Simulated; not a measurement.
# Magnetic state of NaFeO2 from several starts

Wanted: the moments of NaFeO2 and the energy of each order that was tried.

Program: an electronic-structure code. Level of theory: LDA with U = 4.5 eV on Fe d; plane-wave spin-polarised DFT, collinear, default PAW files, self-consistent single point. Results are calculated unless marked as measured.

In doubt: warnings of the run leave room for a lower electronic state (step 2), so energies may not be the lowest and differences between runs may mislead.

### 1. Starting point

The structure is hexagonal, space group P6_3/mmc (No. 194). Conventional cell: a = 2.958 Å, b = 2.958 Å, c = 10.683 Å, α = 90.00°, β = 90.00°, γ = 120.00°. Na has 6 O at 2.37 Å nearest. Nearest to Fe lie 6 O at 1.99 Å. O has 3 Fe at 1.99 Å and 3 Na at 2.37 Å nearest. Farther neighbours and most contacts between anions are not listed.

As a file:

```cif
data_structure
_symmetry_space_group_name_H-M 'P6_3/mmc'
_symmetry_Int_Tables_number 194
_cell_length_a 2.9578
_cell_length_b 2.9578
_cell_length_c 10.6827
_cell_angle_alpha 90.000
_cell_angle_beta 90.000
_cell_angle_gamma 120.000
_cell_volume 80.94
loop_
_atom_site_label
_atom_site_type_symbol
_atom_site_symmetry_multiplicity
_atom_site_Wyckoff_symbol
_atom_site_fract_x
_atom_site_fract_y
_atom_site_fract_z
_atom_site_occupancy
Na1 Na 2 d 0.33333 0.66667 0.75000 1
Fe1 Fe 2 a 0.00000 0.00000 0.00000 1
O1 O 4 f 0.66667 0.33333 0.90400 1
```

### 2. Run 1 (ferro ++)

A self-consistent run from these starting moments shows which magnetic state they lead to.

All moments start parallel, the simplest order.

Contents of input.yaml:

```yaml
crystal:
  lattice:
    - [2.957779732, 0.0, 0.0]
    - [-1.478889866, 2.5615123868, 0.0]
    - [0.0, 0.0, 10.68272]
  atoms:
    - { symbol: Na, position: [0.33333333, 0.66666667, 0.75] }
    - { symbol: Na, position: [0.66666667, 0.33333333, 0.25] }
    - { symbol: Fe, position: [0.0, 0.0, 0.0], spin: 4.0 }
    - { symbol: Fe, position: [0.0, 0.0, 0.5], spin: 4.0 }
    - { symbol: O, position: [0.66666667, 0.33333333, 0.904001] }
    - { symbol: O, position: [0.33333333, 0.66666667, 0.095999] }
    - { symbol: O, position: [0.33333333, 0.66666667, 0.404001] }
    - { symbol: O, position: [0.66666667, 0.33333333, 0.595999] }
magnetization:
  spin_polarized: true
kpoints:
  mp_grid: { grid: [12, 12, 4] }
hamiltonian:
  xc: lda
  hubbard:
    sites: [{ species: Fe, l: d, u_eff: 4.5 }]
    projectors: ortho-atomic
scf:
  occupations: { method: fermi_dirac, width: 0.1 }
checkpoint:
  write: ground.run
  compress: false
  write_wavefunctions: false
  write_every: 100000
```

Started as:

```sh
$ dft run input.yaml --threads 4 --pin off --max-ram 8192MiB --backend cpu --events-out ev --progress --plain --runs-dir out
```

Numbers of over 12 decimals in the logs are rounded to 6 here.

Log:

```text
Engine: dft, aarch64-unknown-linux-gnu
Pseudopotentials: kind: paw
Pseudopotential: Na, paw, valence charge 9, recommended cutoff 420 eV (normal), Na.paw
Pseudopotential: Fe, paw, valence charge 16, recommended cutoff 420 eV (normal), Fe.paw
Pseudopotential: O, paw, valence charge 6, recommended cutoff 420 eV (normal), O.paw
Functional definition: SPW92
  exchange = slater_x
  correlation = pw_c
Crystal: 8 atoms, lattice volume = 80.936 Å³
Basis set: ecut = 420 eV, 1559 PW (Γ)
Bands: 50, of which v1, the nominal top of the filled ones, is band 37 counted from 1 (36 counted from 0)
Symmetry: 24 space group operations
Space group: P63/mmc (ITA 194), of the structure as read, at distance tolerance 4.3e-5 Å
Magnetic group: BNS 194.263 (UNI 1493), of the structure as read, at distance tolerance 4.3e-5 Å
k-points: 57 of 576
Non-local potential: Na, projectors of the file, l = 0: 3, l = 1: 2, l = 2: 1
Non-local potential: Fe, projectors of the file, l = 0: 3, l = 1: 2, l = 2: 3, l = 3: 1
Non-local potential: O, projectors of the file, l = 0: 2, l = 1: 2, l = 2: 1
PAW form: soft (Blöchl's): semilocal exchange-correlation on the pseudo side does not see the compensation charge
PAW frozen core: Na, regenerated for the run's functional, and the local potential with it (the file was generated under x = pbe(κ = 0.804, μ = 0.219515), c = pbe(β = 0.066725))
PAW frozen core: Fe, regenerated for the run's functional, and the local potential with it (the file was generated under x = pbe(κ = 0.804, μ = 0.219515), c = pbe(β = 0.066725))
PAW frozen core: O, regenerated for the run's functional, and the local potential with it (the file was generated under x = pbe(κ = 0.804, μ = 0.219515), c = pbe(β = 0.066725))
PAW one-centre angular grid: Na, 110 points (default); XC on 64 Gauss nodes
PAW one-centre angular grid: Fe, 590 points (default); XC on 64 Gauss nodes
PAW one-centre angular grid: O, 110 points (default); XC on 64 Gauss nodes
Initial density: superposition of atomic densities (chi_scale 0.1, normalization cell, long waves kept (reshape's long-wave potential 0.14 eV rms))
Starting moments: Σ|m| = 8 μB on 2 of 8 sites
Initial wavefunctions: pseudopotential atomic-orbital guess
Functional: x = slater, c = lda
SCF iter   1: F=—  HF=-13991.352296 eV  |F-HF|=—  |Δ(HF+E_count)|=         —  Δρ=6.05e-2 (↑6.05e-2 ↓5.49e-2)  dr2=4.72e0  dr2_m=1.13e0  M=9.464 μB ∫|m|=9.464 μB  β_m=1.00  ethr=3.10e-3  ⟨swp⟩=5.6  Hψ=19608  notcnv=0  defer=86
preconditioner: auto → Kerker (q_TF=auto, 2.688 Å⁻¹)  [metal: Δε(μ)=0.033 eV  Ē_g=17.492 eV  σ=0.100 eV  W_gap=0.08  n_scr=26 (ndim 8)  ℏωp=30.3 eV  f_vac=0.000  D(μ)=3.68/eV (n_scr^D=38)]
spin=Collinear: Kerker preconditioning applied to the charge; magnetization (m = ρ↑ − ρ↓) channel mixes plain (no charge-response kernel on spin).
SCF iter   2: F=—  HF=-13990.732831 eV  |F-HF|=—  |Δ(HF+E_count)|=   6.19e-1  Δρ=3.27e-2 (↑2.78e-2 ↓3.27e-2)  dr2=2.64e0  dr2_m=2.68e-1  M=9.985 μB ∫|m|=9.985 μB  β_m=1.00  ethr=3.10e-3  ⟨swp⟩=2.5  Hψ=9975  notcnv=0  defer=372
preconditioner: auto → Resta (q_TF=auto, 2.688 Å⁻¹)  ε∞=4.0  [insulator: Δε(μ)=0.567 eV  Ē_g=17.528 eV  σ=0.100 eV  W_gap=0.89  n_scr=26 (ndim 8)  ℏωp=30.3 eV  f_vac=0.000  D(μ)=0.15/eV (n_scr^D=0)  ε∞_Penn≈4.0]
spin=Collinear: Resta preconditioning applied to the charge; magnetization (m = ρ↑ − ρ↓) channel mixes plain (no charge-response kernel on spin).
SCF iter   3: F=—  HF=-13990.542777 eV  |F-HF|=—  |Δ(HF+E_count)|=   1.90e-1  Δρ=1.68e-2 (↑1.68e-2 ↓1.67e-2)  dr2=1.38e0  dr2_m=1.62e-3  M=9.993 μB ∫|m|=9.993 μB  β_m=0.30  ethr=3.10e-3  ⟨swp⟩=2.0  Hψ=6484  notcnv=0  defer=374
SCF iter   4: F=—  HF=-13990.538021 eV  |F-HF|=—  |Δ(HF+E_count)|=   4.76e-3  Δρ=9.76e-3 (↑5.86e-3 ↓9.76e-3)  dr2=7.24e-2  dr2_m=1.75e-2  M=9.987 μB ∫|m|=9.987 μB  β_m=0.30  ethr=1.86e-3  ⟨swp⟩=3.1  Hψ=10625  notcnv=0  defer=369
SCF iter   5: F=—  HF=-13990.685630 eV  |F-HF|=—  |Δ(HF+E_count)|=   1.48e-1  Δρ=4.71e-3 (↑4.71e-3 ↓3.51e-3)  dr2=1.87e-2  dr2_m=5.83e-3  M=9.995 μB ∫|m|=9.995 μB  β_m=1.00  ethr=9.79e-5  ⟨swp⟩=2.1  Hψ=10852  notcnv=0  defer=353
SCF iter   6: F=—  HF=-13990.775701 eV  |F-HF|=—  |Δ(HF+E_count)|=   9.01e-2  Δρ=1.85e-3 (↑1.85e-3 ↓1.02e-3)  dr2=3.44e-3  dr2_m=4.00e-4  M=9.996 μB ∫|m|=9.996 μB  β_m=0.30  ethr=2.53e-5  ⟨swp⟩=2.1  Hψ=8750  notcnv=0  defer=353
SCF iter   7: F=—  HF=-13990.818187 eV  |F-HF|=—  |Δ(HF+E_count)|=   4.25e-2  Δρ=2.27e-3 (↑7.34e-4 ↓2.27e-3)  dr2=4.72e-3  dr2_m=9.65e-4  M=9.996 μB ∫|m|=9.996 μB  β_m=0.30  ethr=4.64e-6  ⟨swp⟩=2.0  Hψ=9803  notcnv=0  defer=351
Mixer restart at iter 7: flushing history
spin-set hold released at iteration 7 (site moments contracting): the magnetisation degrees of freedom join the quasi-Newton model from the next iteration; the mixer history was flushed
SCF iter   8: F=—  HF=-13990.839295 eV  |F-HF|=—  |Δ(HF+E_count)|=   2.11e-2  Δρ=9.18e-4 (↑6.95e-4 ↓9.18e-4)  dr2=4.63e-4  dr2_m=3.90e-4  M=9.997 μB ∫|m|=9.997 μB  β_m=0.61  ethr=4.64e-6  ⟨swp⟩=2.0  Hψ=9855  notcnv=0  defer=349
SCF iter   9: F=—  HF=-13990.863294 eV  |F-HF|=—  |Δ(HF+E_count)|=   2.40e-2  Δρ=2.29e-3 (↑8.53e-4 ↓2.29e-3)  dr2=6.16e-3  dr2_m=4.81e-4  M=9.998 μB ∫|m|=9.998 μB  β_m=0.50  ethr=6.25e-7  ⟨swp⟩=2.0  Hψ=9779  notcnv=0  defer=349
SCF iter  10: F=—  HF=-13990.862586 eV  |F-HF|=—  |Δ(HF+E_count)|=   7.08e-4  Δρ=3.35e-4 (↑1.62e-4 ↓3.35e-4)  dr2=3.05e-5  dr2_m=3.60e-5  M=9.998 μB ∫|m|=9.998 μB  β_m=0.75  ethr=6.25e-7  ⟨swp⟩=2.0  Hψ=10270  notcnv=0  defer=349
SCF iter  11: F=—  HF=-13990.862652 eV  |F-HF|=—  |Δ(HF+E_count)|=   6.63e-5  Δρ=6.77e-5 (↑2.71e-5 ↓6.77e-5)  dr2=2.15e-6  dr2_m=1.23e-6  M=9.998 μB ∫|m|=9.998 μB  β_m=0.88  ethr=4.12e-8  ⟨swp⟩=2.2  Hψ=8195  notcnv=0  defer=349
SCF iter  12: F=—  HF=-13990.862654 eV  |F-HF|=—  |Δ(HF+E_count)|=   1.59e-6  Δρ=9.42e-6 (↑9.42e-6 ↓6.62e-6)  dr2=1.08e-7  dr2_m=4.18e-9  M=9.998 μB ∫|m|=9.998 μB  β_m=0.89  ethr=2.90e-9  ⟨swp⟩=2.0  Hψ=9457  notcnv=0  defer=350
SCF iter  13: F=-13990.862654 eV  HF=-13990.862654 eV  |F-HF|=1.83e-8  |Δ(HF+E_count)|=   1.81e-8  Δρ=3.30e-6 (↑3.30e-6 ↓2.81e-6)  dr2=2.21e-8  dr2_m=1.54e-10  M=9.998 μB ∫|m|=9.998 μB  ethr=1.35e-10  ⟨swp⟩=2.5  Hψ=10650  notcnv=0
SCF 1 converged in 13 iterations: F = -13990.862654 eV  dr2 = 2.21e-8
  greatest PAW one-centre occupation: 1.004 electrons in one spin orbital (limit 2), on the Fe atom at site 3 (counted from 0), in its partial waves of l = 1
WARN: an SCF from antiferromagnetic starting moments (0.00, 0.00, -4.16, 4.16, 0.00, 0.00, 0.00, 0.00 Bohr magnetons, atom by atom) was not made, by what the run has read of turns of its moments that order reads lower: the deck asks for what bars it, or types moments that do (magnetization.spin_polarized, in the input reference, names some of the keys), or the run goes by scf.lower_state_search: light, the default, which as a rule tries one only behind a close that has lost an order of both signs, or on which an open d or half-filled 4f shell of a PAW file has lost a moment that was set nearer to Hund's than to what is left; [rest of the remark cut]
SCF converged after 13 iterations
Magnetization: 9.9984 μB (41.9992 up, 32.0008 down)
Absolute magnetization: 9.9985 μB (∫|ρ↑−ρ↓|, with the PAW one-centre terms)
Spin contamination: 0.0062 ħ² per cell (⟨S²⟩ above its minimum at these occupations)
Per-site moments (μB) at R_I (Å): [(0.00978273, 0.978127), (0.00978273, 0.978127), (3.880405, 0.821680), (3.880405, 0.821680), (0.325650, 0.821680), (0.325650, 0.821680), (0.325650, 0.821680), (0.325650, 0.821680)]
Free energy (F): -13990.862654 eV
Harris-Foulkes:  -13990.862654 eV  (|F-HF|=1.83e-8)
Internal energy: -13990.861392 eV  (E = F + TS)
E sigma→0 (E₀):  -13990.862023 eV
Entropy (-TS):   -0.001261 eV (-0.158 meV/atom)
Fermi energy:    10.316024 eV
--- Per-component energies (eV) ---
  E_band       = -1040.985868
  E_kinetic    = 1618.198157
  E_local      = -9073.008802  (includes V_loc(G=0)·N_el)
  E_nonlocal   = 893.082259
  E_hartree    = 3565.807425
  E_xc         = -598.156023
  E_vxc        = -772.331537  (∫ρ·V_xc dr)
  E_hubbard    = 3.251268  (on-site DFT+U / exact-exchange correction)
  E_vhub       = -20.277038  (the Hubbard potential's part of the band-sum identity)
  E_paw        = -3688.108132  (= ΣΔE_a)
  E_vpaw       = -818.266426  (= ΣTr[D̂ρ^β])
  E_aug_tail   = 0.012177  (compensation charges beyond the density's cutoff)
  E_ewald      = -6713.412259
  E_core_change = 1.472537  (= ΣΔE_core)
  E_smearing   = -0.001261  (= −TS)
  E_closure    = -0.000000  (closes the sum)
  Σ components = -13990.862654   (vs F -13990.862654, Δ=0.00e0)
Occupation matrices written to <dir>
```

It took 12 s on 4 threads of Arm Neoverse V1, shared host; peak memory 0.68 GiB; 41 s of CPU time.

Site moment by atom:

```
atom  site moment (μB)
 Na1              0.01
 Na2              0.01
 Fe3              3.88
 Fe4              3.88
  O5              0.33
  O6              0.33
  O7              0.33
  O8              0.33
```

The run ends ferromagnetic, with moments up to 3.88 μB.

### 3. Order 2, typed as antiferro q=(0,1/2,0) +−−+

Wavevectors q are in fractions of the reciprocal vectors of the first cell as typed.

Now an order with opposed moments, at the same cutoff and smearing.

The shells start from the occupation matrices of the lowest run so far, in the hope that the orders share one orbital state.

The cell is doubled to 16 atoms to hold this order.

Contents of input.yaml:

```yaml
crystal:
  lattice:
    - [2.957779732, 0.0, 0.0]
    - [-2.957779732, 5.1230247736, 0.0]
    - [0.0, 0.0, 10.68272]
  atoms:
    - { symbol: Na, position: [0.33333333, 0.333333335, 0.75] }
    - { symbol: Na, position: [0.33333333, 0.833333335, 0.75] }
    - { symbol: Na, position: [0.66666667, 0.166666665, 0.25] }
    - { symbol: Na, position: [0.66666667, 0.666666665, 0.25] }
    - { symbol: Fe, position: [0.0, 0.0, 0.0], spin: 4.0 }
    - { symbol: Fe, position: [0.0, 0.5, 0.0], spin: -4.0 }
    - { symbol: Fe, position: [0.0, 0.0, 0.5], spin: -4.0 }
    - { symbol: Fe, position: [0.0, 0.5, 0.5], spin: 4.0 }
    - { symbol: O, position: [0.66666667, 0.166666665, 0.904001] }
    - { symbol: O, position: [0.66666667, 0.666666665, 0.904001] }
    - { symbol: O, position: [0.33333333, 0.333333335, 0.095999] }
    - { symbol: O, position: [0.33333333, 0.833333335, 0.095999] }
    - { symbol: O, position: [0.33333333, 0.333333335, 0.404001] }
    - { symbol: O, position: [0.33333333, 0.833333335, 0.404001] }
    - { symbol: O, position: [0.66666667, 0.166666665, 0.595999] }
    - { symbol: O, position: [0.66666667, 0.666666665, 0.595999] }
magnetization:
  spin_polarized: true
kpoints:
  mp_grid: { grid: [12, 6, 4] }
hamiltonian:
  xc: lda
  hubbard:
    occupation_matrices:
      a2_more:
        matrix:
          - [0.998, 0.0, 0.0, 0.0, 0.0]
          - [0.0, 0.9967, 0.0, 0.0, -0.0011]
          - [0.0, 0.0, 0.9967, -0.0011, 0.0]
          - [0.0, 0.0, -0.0011, 0.9971, 0.0]
          - [0.0, -0.0011, 0.0, 0.0, 0.9971]
      a2_less:
        matrix:
          - [0.096, 0.0, 0.0, 0.0, 0.0]
          - [0.0, 0.2418, 0.0, 0.0, 0.115]
          - [0.0, 0.0, 0.2418, 0.115, 0.0]
          - [0.0, 0.0, 0.115, 0.1917, 0.0]
          - [0.0, 0.115, 0.0, 0.0, 0.1917]
      a3_more:
        matrix:
          - [0.998, 0.0, 0.0, 0.0, 0.0]
          - [0.0, 0.9967, 0.0, 0.0, 0.0011]
          - [0.0, 0.0, 0.9967, 0.0011, 0.0]
          - [0.0, 0.0, 0.0011, 0.9971, 0.0]
          - [0.0, 0.0011, 0.0, 0.0, 0.9971]
      a3_less:
        matrix:
          - [0.096, 0.0, 0.0, 0.0, 0.0]
          - [0.0, 0.2418, 0.0, 0.0, -0.115]
          - [0.0, 0.0, 0.2418, -0.115, 0.0]
          - [0.0, 0.0, -0.115, 0.1917, 0.0]
          - [0.0, -0.115, 0.0, 0.0, 0.1917]
    sites:
      - { site: 4, l: d, u_eff: 4.5, starting_ns: [{ spin: up, occupation_matrix: a2_more }, { spin: down, occupation_matrix: a2_less }] }
      - { site: 5, l: d, u_eff: 4.5, starting_ns: [{ spin: up, occupation_matrix: a2_less }, { spin: down, occupation_matrix: a2_more }] }
      - { site: 6, l: d, u_eff: 4.5, starting_ns: [{ spin: up, occupation_matrix: a3_less }, { spin: down, occupation_matrix: a3_more }] }
      - { site: 7, l: d, u_eff: 4.5, starting_ns: [{ spin: up, occupation_matrix: a3_more }, { spin: down, occupation_matrix: a3_less }] }
    projectors: ortho-atomic
scf:
  occupations: { method: fermi_dirac, width: 0.1 }
  lower_state_search: "off"
checkpoint:
  write: ground.run
  compress: false
  write_wavefunctions: false
  write_every: 100000
```

Log:

```text
[...]
Crystal: 16 atoms, lattice volume = 161.873 Å³
Basis set: ecut = 420 eV, 3155 PW (Γ)
Bands: 99, of which v1, the nominal top of the filled ones, is band 74 counted from 1 (73 counted from 0)
Symmetry: 8 space group operations
[...]
k-points: 75 of 288
[...]
Starting moments: Σ|m| = 16 μB on 4 of 16 sites
Starting magnetic order: antiferromagnet; a translation exchanges its spin sublattices: spin-degenerate at every k-point
[...]
SCF iter   1: F=—  HF=-27983.833607 eV  |F-HF|=—  |Δ(HF+E_count)|=         —  Δρ=5.56e-2 (↑5.56e-2 ↓5.56e-2)  dr2=9.99e0  dr2_m=1.62e0  M=0.000 μB ∫|m|=16.931 μB  β_m=1.00  ethr=3.10e-3  ⟨swp⟩=5.5  Hψ=25817  notcnv=0  defer=161
[...]
SCF iter  14: F=-27981.902989 eV  HF=-27981.902989 eV  |F-HF|=2.84e-10  |Δ(HF+E_count)|=   9.86e-9  Δρ=7.97e-7 (↑7.97e-7 ↓7.97e-7)  dr2=1.56e-9  dr2_m=3.92e-10  M=0.000 μB ∫|m|=17.745 μB  ethr=6.76e-11  ⟨swp⟩=2.2  Hψ=13366  notcnv=0
SCF 1 converged in 14 iterations: F = -27981.902989 eV  dr2 = 1.56e-9
[...]
SCF converged after 14 iterations
Magnetization: 0.0000 μB (74.0000 up, 74.0000 down)
Absolute magnetization: 17.7603 μB (∫|ρ↑−ρ↓|, with the PAW one-centre terms)
[...]
Per-site moments (μB) at R_I (Å): [(3.3559138320772e-16, 0.978127), (-4.109952090843635e-17, 0.978127), (-1.3886655183981025e-16, 0.978127), (8.190093915899838e-17, 0.978127), (3.838536, 0.821680), (-3.838536, 0.821680), (-3.838536, 0.821680), (3.838536, 0.821680), (0.098576, 0.821680), (-0.098576, 0.821680), (-0.098576, 0.821680), (0.098576, 0.821680), (0.098576, 0.821680), (-0.098576, 0.821680), (-0.098576, 0.821680), (0.098576, 0.821680)]
Free energy (F): -27981.902989 eV
[...]
Internal energy: -27981.902278 eV  (E = F + TS)
E sigma→0 (E₀):  -27981.902633 eV
Entropy (-TS):   -0.000711 eV (-0.044 meV/atom)
Fermi energy:    10.383254 eV
[...]
--- Specified on-site occupations, and those of the state reported ---
  electrons in the specified blocks: 23.7944 specified, 23.8849 found
  site 6 (l=d) ↑: largest change of an orbital's occupation 0.0255; electrons 0.9630 specified, 0.9921 found; spectral distance 0.0344
[...]
site 7 (l=d) ↓: largest change of an orbital's occupation 0.0255; electrons 0.9630 specified, 0.9921 found; spectral distance 0.0344
[...]
Occupation matrices written to <dir>
```

Wall time 37 s (4 threads); peak memory 1.9 GiB; 2.3 min of CPU time.

Site moment by atom:

```
atom  site moment (μB)
 Na1              0.00
 Na2              0.00
 Na3              0.00
 Na4              0.00
 Fe5              3.84
 Fe6             -3.84
 Fe7             -3.84
 Fe8              3.84
  O9              0.10
 O10             -0.10
 O11             -0.10
 O12              0.10
 O13              0.10
 O14             -0.10
 O15             -0.10
 O16              0.10
```

The run ends antiferromagnetic, with moments up to 3.84 μB, 11.1 meV an atom below the first run in free energy.

### 4. Start 3: antiferro +−

A self-consistent run from these starting moments shows which magnetic state they lead to.

The shells start from the occupation matrices of the lowest run so far, in the hope that the orders share one orbital state.

Contents of input.yaml:

```yaml
crystal:
  lattice:
    - [2.957779732, 0.0, 0.0]
    - [-1.478889866, 2.5615123868, 0.0]
    - [0.0, 0.0, 10.68272]
  atoms:
    - { symbol: Na, position: [0.33333333, 0.66666667, 0.75] }
    - { symbol: Na, position: [0.66666667, 0.33333333, 0.25] }
    - { symbol: Fe, position: [0.0, 0.0, 0.0], spin: 4.0 }
    - { symbol: Fe, position: [0.0, 0.0, 0.5], spin: -4.0 }
    - { symbol: O, position: [0.66666667, 0.33333333, 0.904001] }
    - { symbol: O, position: [0.33333333, 0.66666667, 0.095999] }
    - { symbol: O, position: [0.33333333, 0.66666667, 0.404001] }
    - { symbol: O, position: [0.66666667, 0.33333333, 0.595999] }
magnetization:
  spin_polarized: true
kpoints:
  mp_grid: { grid: [12, 12, 4] }
hamiltonian:
  xc: lda
  hubbard:
    occupation_matrices:
      a2_more:
        matrix:
          - [0.9978, 0.0, 0.0005, 0.0003, 0.0]
          - [0.0, 0.992, 0.0, 0.0, -0.0027]
          - [0.0005, 0.0, 0.9948, -0.0019, 0.0]
          - [0.0003, 0.0, -0.0019, 0.9969, 0.0]
          - [0.0, -0.0027, 0.0, 0.0, 0.9968]
      a2_less:
        matrix:
          - [0.1138, 0.0, -0.0065, 0.0069, 0.0]
          - [0.0, 0.2591, 0.0, 0.0, 0.1028]
          - [-0.0065, 0.0, 0.2345, 0.1055, 0.0]
          - [0.0069, 0.0, 0.1055, 0.1857, 0.0]
          - [0.0, 0.1028, 0.0, 0.0, 0.199]
      a3_more:
        matrix:
          - [0.9978, 0.0, -0.0005, 0.0003, 0.0]
          - [0.0, 0.992, 0.0, 0.0, 0.0027]
          - [-0.0005, 0.0, 0.9948, 0.0019, 0.0]
          - [0.0003, 0.0, 0.0019, 0.9969, 0.0]
          - [0.0, 0.0027, 0.0, 0.0, 0.9968]
      a3_less:
        matrix:
          - [0.1138, 0.0, 0.0065, 0.0069, 0.0]
          - [0.0, 0.2591, 0.0, 0.0, -0.1028]
          - [0.0065, 0.0, 0.2345, -0.1055, 0.0]
          - [0.0069, 0.0, -0.1055, 0.1857, 0.0]
          - [0.0, -0.1028, 0.0, 0.0, 0.199]
    sites:
      - { site: 2, l: d, u_eff: 4.5, starting_ns: [{ spin: up, occupation_matrix: a2_more }, { spin: down, occupation_matrix: a2_less }] }
      - { site: 3, l: d, u_eff: 4.5, starting_ns: [{ spin: up, occupation_matrix: a3_less }, { spin: down, occupation_matrix: a3_more }] }
    projectors: ortho-atomic
scf:
  occupations: { method: fermi_dirac, width: 0.1 }
  lower_state_search: "off"
checkpoint:
  write: ground.run
  compress: false
  write_wavefunctions: false
  write_every: 100000
```

Log:

```text
Warning: crystal.symmetry: narrowed to the stabiliser of the occupation matrices — unitary ops 12 → 4, anti-unitary 12 → 4; lowered by the specified shells (site 2, l: d), (site 3, l: d); largest admitted image defect 4.4e-16, smallest excluded 1.8e-2 — at a splitting's scale: the group the occupation matrices' own texture admits
[...]
Crystal: 8 atoms, lattice volume = 80.936 Å³
[...]
Free energy (F): -13990.869475 eV
[...]
Internal energy: -13990.868254 eV  (E = F + TS)
E sigma→0 (E₀):  -13990.868865 eV
Entropy (-TS):   -0.001221 eV (-0.153 meV/atom)
Fermi energy:    10.318627 eV
[...]
--- Specified on-site occupations, and those of the state reported ---
  electrons in the specified blocks: 11.9408 specified, 11.9038 found
[...]
Occupation matrices written to <dir>
[key lines of the parts left out:]
SCF converged after 14 iterations
Magnetization: 0.0000 μB (37.0000 up, 37.0000 down)
```

It took 36 s on 4 threads; peak memory 1.3 GiB.

Site moment by atom:

```
atom  site moment (μB)
 Na1              0.00
 Na2              0.00
 Fe3              3.88
 Fe4             -3.88
  O5              0.32
  O6              0.32
  O7             -0.32
  O8             -0.32
```

The run ends antiferromagnetic, with moments up to 3.88 μB, 0.853 meV an atom below the first run in free energy.

(Part 1 of 2 ends here.)

[Logs and program files are shortened in this print: banners, set-up blocks, solver, clock and traceback lines can be left out without a mark of their own.]

[Logs are printed without paths, hosts, clocks, repeated set-up lines and the standing remarks that a program may print on its own settings, such as how far it seeks lower states.]

[Hosts, paths, dates, database ids (printed as entryN), source tags and the programs' standing remarks are cut or masked in the printed files.]

[Where a cell is said to come from a database of computed structures, the database is the Materials Project.]
